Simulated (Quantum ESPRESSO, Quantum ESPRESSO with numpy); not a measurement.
# SrHfO3: band edges, effective masses and transport, part 6 of 6

How do electrons and holes move in SrHfO3? Find the band edges, their curvature and the transport coefficients against doping.

Quantum ESPRESSO 7.5; DFT PBEsol, scalar-relativistic, plane waves, GBRV ultrasoft pseudopotentials.

So far, gap on the ground-state mesh (eV): step 2 (a first look on a coarse mesh) 3.68; step 3 (relaxing the structure) 3.75. The relaxed cell has a = 4.095, c = 4.118 Å (conventional setting).

**7. Effective masses**

The curvature is taken from levels at small steps around each extremum, in 13 directions and at two step lengths.

Input file bands.in:

```
 &control
  verbosity = 'high'
    calculation='bands',
    prefix='x',
    outdir='./tmp',
    pseudo_dir='./pseudo',
 /
 &system
  nbnd = 31
    ibrav=0,
    nat=5,
    ntyp=3,
    ecutwfc=45.0,
    ecutrho=270.0,
    occupations='fixed',
 /
 &electrons
  diago_full_acc = .true.
  diago_thr_init = 1.0d-9
    conv_thr=1.0d-12,
    mixing_beta=0.7,
    electron_maxstep=100,
 /
ATOMIC_SPECIES
 Sr     87.6200  Sr.upf
 Hf    178.4900  Hf.upf
 O      15.9990  O.upf
CELL_PARAMETERS angstrom
     4.095339992    0.000000000    0.000000000
     0.000000000    4.095339992    0.000000000
     0.000000000    0.000000000    4.117699578
ATOMIC_POSITIONS crystal
 Sr     0.500000000   0.500000000   0.527994514
 Hf     0.000000000   0.000000000   0.995553245
 O      0.500000000   0.000000000   0.967497038
 O      0.000000000   0.500000000   0.967497038
 O      0.000000000   0.000000000   0.485459165
K_POINTS crystal
 159
   0.000000000  0.000000000  0.000000000 1
   0.005214349  0.000000000  0.000000000 1
   0.000000000  0.005214349  0.000000000 1
   0.000000000  0.000000000  0.005242818 1
   0.003687101  0.003687101  0.000000000 1
   0.003687101 -0.003687101  0.000000000 1
   0.003687101  0.000000000  0.003707232 1
   0.003687101  0.000000000 -0.003707232 1
      [... 151 more points cut here ...]
```

Run with:

```sh
OMP_NUM_THREADS=1 mpirun -n 4 pw.x -nk 4 -in bands.in > bands.out
```

Output:

```text
[banner, memory and clock lines left out]
Program PWSCF v.7.5

     Atomic positions and unit cell read from directory:
     ./tmp/x.save/

     Message from routine setup:
     using ibrav=0 with symmetry is DISCOURAGED, use correct ibrav instead

     G-vector sticks info

     bravais-lattice index     =            0
     lattice parameter (alat)  =       7.7391  a.u.
     unit-cell volume          =     466.0486 (a.u.)^3
     number of atoms/cell      =            5
     number of atomic types    =            3
     number of electrons       =        40.00
     number of Kohn-Sham states=           31
     kinetic-energy cutoff     =      45.0000  Ry
     charge density cutoff     =     270.0000  Ry
     Exchange-correlation= SLA  PW   PSX  PSC
                           (   1   4  10   8   0   0   0)

     celldm(1)=   7.739071  celldm(2)=   0.000000  celldm(3)=   0.000000
     celldm(4)=   0.000000  celldm(5)=   0.000000  celldm(6)=   0.000000

     crystal axes: (cart. coord. in units of alat)
               a(1) = (   1.000000   0.000000   0.000000 )
               a(2) = (   0.000000   1.000000   0.000000 )
               a(3) = (   0.000000   0.000000   1.005460 )

     reciprocal axes: (cart. coord. in units 2 pi/alat)
               b(1) = (  1.000000  0.000000  0.000000 )
               b(2) = (  0.000000  1.000000  0.000000 )
               b(3) = (  0.000000  0.000000  0.994570 )

     PseudoPot. # 1 for Sr read from file:
     ./pseudo/Sr.upf
     Pseudo is Ultrasoft + core correction, Zval = 10.0
     Using radial grid of  883 points,  6 beta functions with:
                l(1) =   0
                l(2) =   0
                l(3) =   1
                l(4) =   1
                l(5) =   2
                l(6) =   2
     Q(r) pseudized with  6 coefficients,  rinner =    1.400   1.400   1.400
                                                       1.400   1.400

     PseudoPot. # 2 for Hf read from file:
     ./pseudo/Hf.upf
     Pseudo is Ultrasoft + core correction, Zval = 12.0
     Using radial grid of  921 points,  8 beta functions with:
                l(1) =   0
                l(2) =   0
                l(3) =   0
                l(4) =   1
                l(5) =   1
                l(6) =   2
                l(7) =   2
                l(8) =   3
     Q(r) pseudized with  6 coefficients,  rinner =    1.200   1.200   1.200
                                                       1.200   1.200   1.200
                                                       1.200

     PseudoPot. # 3 for O  read from file:
     ./pseudo/O.upf
     Pseudo is Ultrasoft + core correction, Zval =  6.0
     Using radial grid of  737 points,  5 beta functions with:
                l(1) =   0
                l(2) =   0
                l(3) =   1
                l(4) =   1
                l(5) =   2
     Q(r) pseudized with  8 coefficients,  rinner =    0.900   0.900   0.900
                                                       0.900   0.900

     atomic species   valence    mass     pseudopotential
     Sr               10.00    87.62000     Sr( 1.00)
     Hf               12.00   178.49000     Hf( 1.00)
     O                 6.00    15.99900     O ( 1.00)

      8 Sym. Ops. (no inversion) found

   Cartesian axes

     site n.     atom                  positions (alat units)
         1        Sr     tau(   1) = (   0.5000000   0.5000000   0.5308772  )
         2        Hf     tau(   2) = (   0.0000000   0.0000000   1.0009887  )
         3        O      tau(   3) = (   0.5000000   0.0000000   0.9727793  )
         4        O      tau(   4) = (   0.0000000   0.5000000   0.9727793  )
         5        O      tau(   5) = (   0.0000000   0.0000000   0.4881097  )

   Crystallographic axes

     site n.     atom                  positions (cryst. coord.)
         1        Sr     tau(   1) = (  0.5000000  0.5000000  0.5279945  )
         2        Hf     tau(   2) = (  0.0000000  0.0000000  0.9955532  )
         3        O      tau(   3) = (  0.5000000  0.0000000  0.9674970  )
         4        O      tau(   4) = (  0.0000000  0.5000000  0.9674970  )
         5        O      tau(   5) = (  0.0000000  0.0000000  0.4854592  )

     number of k points=   159
                       cart. coord. in units 2pi/alat
        k(    1) = (   0.0000000   0.0000000   0.0000000), wk =   0.0125786
        k(    2) = (   0.0052143   0.0000000   0.0000000), wk =   0.0125786
        k(    3) = (   0.0000000   0.0052143   0.0000000), wk =   0.0125786
        k(    4) = (   0.0000000   0.0000000   0.0052143), wk =   0.0125786
        k(    5) = (   0.0036871   0.0036871   0.0000000), wk =   0.0125786
        k(    6) = (   0.0036871  -0.0036871   0.0000000), wk =   0.0125786
        [...]

                       cryst. coord.
        k(    1) = (   0.0000000   0.0000000   0.0000000), wk =   0.0125786
        k(    2) = (   0.0052143   0.0000000   0.0000000), wk =   0.0125786
        k(    3) = (   0.0000000   0.0052143   0.0000000), wk =   0.0125786
        k(    4) = (   0.0000000   0.0000000   0.0052428), wk =   0.0125786
        k(    5) = (   0.0036871   0.0036871   0.0000000), wk =   0.0125786
        k(    6) = (   0.0036871  -0.0036871   0.0000000), wk =   0.0125786
        [...]

     Dense  grid:    34921 G-vectors     FFT dimensions: (  45,  45,  45)

     Smooth grid:    19037 G-vectors     FFT dimensions: (  36,  36,  36)

     Dynamical RAM for                 wfc:       1.12 MB

     Dynamical RAM for     wfc (w. buffer):       1.12 MB

     Dynamical RAM for           str. fact:       1.60 MB

     Dynamical RAM for           local pot:       0.00 MB

     Dynamical RAM for          nlocal pot:       3.01 MB

     Dynamical RAM for                qrad:       9.50 MB

     Dynamical RAM for          rho,v,vnew:       3.68 MB

     Dynamical RAM for           G-vectors:       2.14 MB

     Dynamical RAM for          h,s,v(r/c):       0.18 MB

     Dynamical RAM for          <psi|beta>:       0.04 MB

     Dynamical RAM for                 psi:       2.25 MB

     Dynamical RAM for                hpsi:       2.25 MB

     Dynamical RAM for                spsi:       2.25 MB

     Dynamical RAM for      wfcinit/wfcrot:       2.27 MB

     Dynamical RAM for           addusdens:      51.15 MB

     Check: negative core charge=   -0.000002

     The potential is recalculated from file :
     ./tmp/x.save/charge-density

     negative rho (up, down):  1.821E-01 0.000E+00
     Starting wfcs are   38 randomized atomic wfcs

     Band Structure Calculation
     Davidson diagonalization with overlap

     Computing kpt #:     1  of    40 on this pool

     Computing kpt #:     2  of    40 on this pool

     Computing kpt #:     3  of    40 on this pool

     Computing kpt #:     4  of    40 on this pool

     Computing kpt #:     5  of    40 on this pool

     Computing kpt #:     6  of    40 on this pool

     Computing kpt #:     7  of    40 on this pool

     Computing kpt #:     8  of    40 on this pool

     Computing kpt #:     9  of    40 on this pool

     Computing kpt #:    10  of    40 on this pool

     Computing kpt #:    11  of    40 on this pool

     Computing kpt #:    12  of    40 on this pool

     Computing kpt #:    13  of    40 on this pool

     Computing kpt #:    14  of    40 on this pool

     Computing kpt #:    15  of    40 on this pool

     Computing kpt #:    16  of    40 on this pool

[...]
Computing kpt #:    33  of    40 on this pool

     Computing kpt #:    34  of    40 on this pool

     Computing kpt #:    35  of    40 on this pool

     Computing kpt #:    36  of    40 on this pool

     Computing kpt #:    37  of    40 on this pool

     Computing kpt #:    38  of    40 on this pool

     Computing kpt #:    39  of    40 on this pool

     Computing kpt #:    40  of    40 on this pool

     ethr =  1.00E-09,  avg # of iterations = 22.5

     End of band structure calculation

          k = 0.0000 0.0000 0.0000 (  2373 PWs)   bands (ev):

   -50.2072 -23.7098 -19.0871 -19.0871 -19.0786  -7.5845  -6.8742  -6.8349
    -5.7004  -5.7004  -5.6319   7.2406   7.2835   7.2835   8.2112   8.2560
     8.2560   8.9774   8.9774   9.0358  13.0625  13.2506  13.2506  13.8974
    14.4756  14.4871  18.0039  18.0350  18.0350  18.4450  18.4895

          k = 0.0052 0.0000 0.0000 (  2373 PWs)   bands (ev):

   -50.2072 -23.7098 -19.0872 -19.0871 -19.0786  -7.5845  -6.8741  -6.8349
    -5.7003  -5.7002  -5.6319   7.2405   7.2832   7.2835   8.2110   8.2558
     8.2559   8.9761   8.9772   9.0361  13.0631  13.2508  13.2511  13.8980
    14.4760  14.4875  18.0037  18.0351  18.0351  18.4452  18.4903

          k = 0.0000 0.0052 0.0000 (  2373 PWs)   bands (ev):

   -50.2072 -23.7098 -19.0872 -19.0871 -19.0786  -7.5845  -6.8741  -6.8349
    -5.7003  -5.7002  -5.6319   7.2405   7.2832   7.2835   8.2110   8.2558
     8.2559   8.9761   8.9772   9.0361  13.0631  13.2508  13.2511  13.8980
    14.4760  14.4875  18.0037  18.0351  18.0351  18.4452  18.4903

          k = 0.0000 0.0000 0.0052 (  2381 PWs)   bands (ev):

   -50.2072 -23.7098 -19.0871 -19.0871 -19.0787  -7.5845  -6.8741  -6.8348
    -5.7003  -5.7003  -5.6318   7.2402   7.2835   7.2835   8.2110   8.2557
     8.2557   8.9773   8.9773   9.0347  13.0626  13.2513  13.2513  13.8980
    14.4760  14.4875  18.0036  18.0351  18.0351  18.4459  18.4895

     [... levels at further points cut ...]
          k = 0.0113-0.0113-0.0113 (  2385 PWs)   bands (ev):

   -50.2072 -23.7098 -19.0873 -19.0873 -19.0788  -7.5841  -6.8736  -6.8343
    -5.6999  -5.6993  -5.6311   7.2377   7.2803   7.2827   8.2074   8.2505
     8.2549   8.9673   8.9740   9.0336  13.0687  13.2569  13.2574  13.9064
    14.4811  14.4930  18.0001  18.0358  18.0360  18.4518  18.4968

     XML data file, pseudopotentials, collected wavefunctions
```

Elapsed: 35 s, on 4 MPI ranks of Arm Neoverse V1, shared host; peak memory 0.11 GiB.

Numbers from this step:

| Item | Value |
| --- | --- |
| gap | 3.746 eV |
| least direct gap at the extrema | 4.027 eV |

Principal masses from central differences at 0.008 and 0.03 1/Å; none where several bands meet, where no mass tensor could be fitted or where the gap at the point is too small for a parabola; 0.04 and 0.08 1/Å away from Γ, extrapolated to zero step, since the plane-wave count jumps with k. Band extrema:

```tsv
band	point	k1	k2	k3	valleys in the zone	degeneracy	E - E_VBM (eV)	direct gap there (eV)	m1 (m_e)	m2 (m_e)	m3 (m_e)	DOS mass of one valley (m_e)	conductivity mass (m_e)	non-parabolicity (1/eV)
conduction	Γ	0	0	0	1	1	3.746	4.027	0.405	0.405	2.08	0.699	0.554	-
valence	A	-0.5	-0.5	0.5	1	2	0	6.28	-	-	-	-	-	-
valence	Γ	0	0	0	1	1	-0.2807	4.027	-	-	-	-	-	-
```

Cartesian directions of the cell. Directional masses, by row:

```tsv
band	point	branch from the edge	offset from the edge (eV)	m along 100 (m_e)	m along 010 (m_e)	m along 001 (m_e)	m along 110 (m_e)	m along 101 (m_e)	m along 011 (m_e)	m along 111 (m_e)
conduction	Γ	1	0	0.405	0.405	2.08	0.405	0.678	0.678	0.554
valence	A	1	0	36.8	36.8	0.874	3.16	1.71	1.71	1.69
valence	A	2	0	0.883	0.883	0.874	1.19	0.879	0.879	1.06
valence	A	3	0.0595	0.855	0.855	13.5	0.856	1.61	1.61	1.24
valence	Γ	1	0	-	-	0.23	-	0.676	0.676	1.58
valence	Γ	2	0.0584	1.96	1.96	3.88	0.747	2.59	2.59	1.02
valence	Γ	3	0.0584	0.192	0.192	3.88	0.229	0.364	0.364	0.331
```

The band alignment (eV, zero at the valence-band maximum):

```tsv
	energy (eV)
conduction Γ	3.75
valence A	0.00
valence A	0.00
valence A	-0.06
valence Γ	-0.28
valence Γ	-0.34
valence Γ	-0.34
```

The refined gap is 3.746 eV, within a few meV of the value on the ground-state mesh. Spin–orbit coupling is left out, and with these heavy atoms it can move the edges and change the masses.

**8. Transport from the interpolated bands**

The bands are interpolated by star functions and summed on a fine mesh. With rigid bands and one relaxation time τ, the Seebeck coefficient is free of τ and the conductivities scale with it.

This step: DFT PBEsol, scalar-relativistic, plane waves, GBRV ultrasoft pseudopotentials (Quantum ESPRESSO with numpy post-processing).

This step gave:

```yaml
hole_density_of_states_mass_at_300_k: 5.34 m_e, all valleys
electron_density_of_states_mass_at_300_k: 0.638 m_e, all valleys; rough where light
gap_used: 3.746 eV
```

Rigid bands, constant relaxation time; rows that the mesh does not resolve are left out; y agrees with x. Transport, by row, the first 40 of 48 rows:

```tsv
T (K)	doping (cm^-3, + holes)	mu - E_VBM (eV)	S x (uV/K)	S z (uV/K)	sigma/tau x (1/(Ω m s))	sigma/tau z (1/(Ω m s))	kappa_e/tau x (W/(m K s))	kappa_e/tau z (W/(m K s))	S² sigma/tau x (W/(m K² s))	S² sigma/tau z (W/(m K² s))	R_H, B along z (cm³/C)	Lorenz number (1e-8 V²/K²)	conductivity mass (m_e)	minority/majority carriers	mean S with tau ~ 1/DOS (uV/K)
300	-1.00e21	4.09	-43.3	-54.3	4.49e19	3.35e19	3.21e14	2.34e14	8.41e10	9.87e10	-0.00613	2.37	0.686	6.00e-70	-26
300	-3.00e20	3.942	-67.4	-116.2	1.46e19	6.34e18	1.10e14	4.99e13	6.63e10	8.56e10	-0.0211	2.54	0.714	6.10e-67	-20.3
300	-1.00e20	3.851	-92.9	-133.5	5.74e18	1.50e18	3.99e13	1.39e13	4.95e10	2.67e10	-0.0637	2.41	0.652	6.20e-65	-44.7
300	-3.00e19	3.786	-159.6	-186.9	1.95e18	4.26e17	1.19e13	3.46e12	4.97e10	1.49e10	-0.212	2.09	0.586	2.60e-63	-109.2
300	-1.00e19	3.746	-241.2	-264.8	6.82e17	1.41e17	3.89e12	1.07e12	3.97e10	9.91e9	-0.635	1.96	0.561	3.70e-62	-188.1
300	-3.00e18	3.71	-340.1	-362.1	2.08e17	4.24e16	1.15e12	3.13e11	2.41e10	5.57e9	-2.12	1.9	0.552	4.80e-61	-285.3
300	-1.00e18	3.681	-433.3	-454.8	6.98e16	1.42e16	3.83e11	1.04e11	1.31e10	2.93e9	-6.34	1.89	0.55	4.50e-60	-377.9
300	-1.00e17	3.621	-631.1	-652.4	7.00e15	1.42e15	3.83e10	1.03e10	2.79e9	6.03e8	-63.4	1.88	0.548	4.60e-58	-575.4
300	1.00e17	0.2078	925.7	901.8	1.13e15	2.35e15	6.61e9	1.16e10	9.71e8	1.91e9	26.3	1.8	1.83	4.70e-58	858.8
300	1.00e18	0.1483	727.3	703.5	1.13e16	2.35e16	6.62e10	1.16e11	6.00e9	1.16e10	2.63	1.8	1.83	4.70e-60	660.5
300	3.00e18	0.1198	632.7	608.9	3.40e16	7.05e16	1.98e11	3.49e11	1.36e10	2.61e10	0.876	1.8	1.83	5.20e-61	565.9
300	1.00e19	0.0885	529.1	505.3	1.13e17	2.35e17	6.62e11	1.16e12	3.17e10	5.99e10	0.263	1.8	1.83	4.60e-62	462.7
300	3.00e19	0.0596	435	411.3	3.40e17	7.02e17	1.99e12	3.49e12	6.44e10	1.19e11	0.0876	1.8	1.84	5.00e-63	369.3
300	1.00e20	0.0267	333.2	309.7	1.14e18	2.31e18	6.65e12	1.16e13	1.26e11	2.22e11	0.0263	1.81	1.84	4.20e-64	270.2
300	3.00e20	-0.0066	243.5	220.4	3.41e18	6.75e18	2.01e13	3.44e13	2.02e11	3.28e11	0.00891	1.83	1.87	3.90e-65	187.4
300	1.00e21	-0.0541	152.9	130.3	1.15e19	2.09e19	6.99e13	1.13e14	2.70e11	3.54e11	0.003	1.92	1.92	1.90e-66	113.3
600	-1.00e21	4.08	-82.3	-100.6	4.46e19	3.34e19	6.18e14	4.40e14	3.02e11	3.38e11	-0.00607	2.28	0.69	5.00e-35	-46.4
600	-3.00e20	3.92	-128.9	-185.3	1.44e19	7.43e18	2.11e14	1.08e14	2.40e11	2.55e11	-0.0211	2.43	0.699	3.70e-33	-61.1
600	-1.00e20	3.82	-181.9	-256.4	5.30e18	1.98e18	7.61e13	3.53e13	1.75e11	1.30e11	-0.0643	2.48	0.672	7.70e-32	-106
600	-3.00e19	3.737	-264.5	-340.7	1.70e18	5.40e17	2.31e13	1.05e13	1.19e11	6.27e10	-0.215	2.4	0.644	1.30e-30	-189.1
600	-1.00e19	3.674	-352.4	-427.9	5.80e17	1.76e17	7.72e12	3.49e12	7.20e10	3.21e10	-0.647	2.36	0.633	1.30e-29	-277.3
600	-3.00e18	3.609	-453.7	-528.9	1.76e17	5.22e16	2.31e12	1.04e12	3.61e10	1.46e10	-2.16	2.34	0.629	1.50e-28	-378.7
600	-1.00e18	3.552	-547.7	-622.7	5.86e16	1.74e16	7.71e11	3.48e11	1.76e10	6.73e9	-6.48	2.34	0.628	1.40e-27	-472.6
600	-1.00e17	3.432	-745.8	-820.7	5.87e15	1.73e15	7.71e10	3.47e10	3.27e9	1.17e9	-64.8	2.34	0.627	1.40e-25	-670.7
600	1.00e17	0.4727	1011	983.5	1.18e15	1.98e15	1.25e10	1.85e10	1.21e9	1.92e9	35.4	1.67	1.95	1.40e-25	962.6
600	1.00e18	0.3537	812.6	785.1	1.18e16	1.98e16	1.25e11	1.85e11	7.81e9	1.22e10	3.54	1.67	1.95	1.40e-27	764.2
600	3.00e18	0.2968	717.9	690.4	3.55e16	5.94e16	3.76e11	5.54e11	1.83e10	2.83e10	1.18	1.67	1.95	1.50e-28	669.5
600	1.00e19	0.2345	614.2	586.7	1.18e17	1.98e17	1.25e12	1.85e12	4.46e10	6.82e10	0.354	1.67	1.95	1.40e-29	565.9
600	3.00e19	0.1773	519.6	492.2	3.55e17	5.93e17	3.76e12	5.54e12	9.58e10	1.44e11	0.118	1.67	1.95	1.50e-30	471.6
600	1.00e20	0.1138	416.3	389	1.18e18	1.97e18	1.26e13	1.85e13	2.05e11	2.98e11	0.0357	1.68	1.95	1.30e-31	369.2
600	3.00e20	0.0533	322.7	295.8	3.56e18	5.83e18	3.80e13	5.57e13	3.71e11	5.10e11	0.0121	1.7	1.96	1.40e-32	278
600	1.00e21	-0.0217	222.2	196.9	1.20e19	1.87e19	1.31e14	1.89e14	5.93e11	7.24e11	0.00384	1.76	1.98	9.70e-34	184.3
900	-1.00e21	4.062	-116.2	-138	4.40e19	3.35e19	8.84e14	6.41e14	5.94e11	6.38e11	-0.00602	2.2	0.696	3.10e-23	-65.4
900	-3.00e20	3.887	-179.9	-231.3	1.41e19	8.32e18	2.95e14	1.68e14	4.56e11	4.45e11	-0.0209	2.31	0.694	9.80e-22	-102.2
900	-1.00e20	3.769	-250.2	-319	4.98e18	2.45e18	1.05e14	5.46e13	3.11e11	2.49e11	-0.0638	2.38	0.682	1.30e-20	-163.1
900	-3.00e19	3.663	-342.2	-418	1.54e18	6.93e17	3.25e13	1.64e13	1.81e11	1.21e11	-0.214	2.39	0.671	1.80e-19	-253
900	-1.00e19	3.573	-433.1	-510.8	5.20e17	2.27e17	1.09e13	5.46e12	9.75e10	5.92e10	-0.644	2.39	0.667	1.70e-18	-343.6
900	-3.00e18	3.478	-535.5	-613.9	1.57e17	6.77e16	3.28e12	1.64e12	4.49e10	2.55e10	-2.15	2.39	0.666	1.90e-17	-445.8
900	-1.00e18	3.393	-629.7	-708.3	5.23e16	2.25e16	1.09e12	5.47e11	2.07e10	1.13e10	-6.45	2.39	0.665	1.70e-16	-540.1
900	-1.00e17	3.214	-828	-906.7	5.23e15	2.25e15	1.09e11	5.47e10	3.58e9	1.85e9	-64.5	2.39	0.665	1.70e-14	-738.3
```

Mean of the diagonal. Seebeck coefficient against p-type doping:

```tsv
p-type doping (cm^-3)	300 K (μV/K)	600 K (μV/K)	900 K (μV/K)
1.0e17	918	1002	1048
1.0e18	719	803	850
3.0e18	625	709	755
1.0e19	521	605	652
3.0e19	427	510	557
1.0e20	325	407	453
3.0e20	236	314	359
1.0e21	145	214	258
```

The density of states has structure finer than the step of the table below, so its rows give means over 0.25 eV, whole bins alone (the curve runs from -1.5 to 5.22 eV). Peaks (eV: height): -0.900: 9.12.

Table of density of states by energy, zero at the valence-band maximum; means over each step:

```tsv
energy (eV)	density of states (states/eV/cell)
-1.25	3.53
-1.00	6.02
-0.75	6.71
-0.50	4.74
-0.25	2.62
0.00	0.785
0.25	0
0.50	0
0.75	0
1.00	0
1.25	0
1.50	0
1.75	0
2.00	0
2.25	0
2.50	0
2.75	0
3.00	0
3.25	0
3.50	0
3.75	0.0355
4.00	0.300
4.25	0.640
4.50	0.999
4.75	1.19
5.00	1.38
```

Settings: bands on 12×12×12 points, 1275 star functions (5 a point), sums on 70×70×70; no shift of the gap.

The thermal density-of-states mass of electrons, 0.64 mₑ, agrees with 0.70 mₑ from the curvature and the valley count.

**9. What came out**

| Item | Value |
| --- | --- |
| gap | 3.746 eV, indirect |
| valence-band maximum | A |
| conduction-band minimum | Γ |
| electron masses (mₑ) | 0.405, 0.405, 2.08 |
| hole masses along [100], from the top branch down (mₑ) | 36.8, 0.883, 0.855 |
| hole masses along [001], from the top branch down (mₑ) | 0.874, 0.874, 13.5 |
| Seebeck coefficient at 300 K, n-type 1e19 cm⁻³ (x, y, z) | -241, -241, -265 µV/K |
| Seebeck coefficient at 300 K, p-type 1e19 cm⁻³ (x, y, z) | 529, 529, 505 µV/K |

In words: SrHfO3 has an indirect gap of 3.75 eV at this level, from A to Γ, with conductivity masses of 0.55 mₑ (from the curvature) for electrons and 1.8 mₑ (thermal average) for holes. The conduction valley is strongly anisotropic: its heaviest mass is 5.1 times its lightest. The valence top is 2-fold degenerate, so holes have several branches whose masses depend on direction. At 1e20 cm⁻³ and 300 K the power factor over τ is larger for holes, by a factor of 3.8; equal relaxation times are assumed, which favours heavy bands. Between 1e17 and 1e18 cm⁻³ the Seebeck coefficient of holes falls by 198 µV/K, the (k/e) ln 10 = 198 µV/K a decade of a non-degenerate gas. Semilocal functionals usually give gaps that are too small, and light masses that are too light along with them. Spin–orbit coupling is left out, which can shift and split bands of the heavier elements.

[Launcher and loader lines and one remark on files are left out of these logs.]

[Logs are printed without paths, hosts, clocks, repeated set-up lines and the standing remarks that a program may print on its own settings, such as how far it seeks lower states.]

[Hosts, paths, dates, database ids (printed as entryN), source tags and the programs' standing remarks are cut or masked in the printed files.]
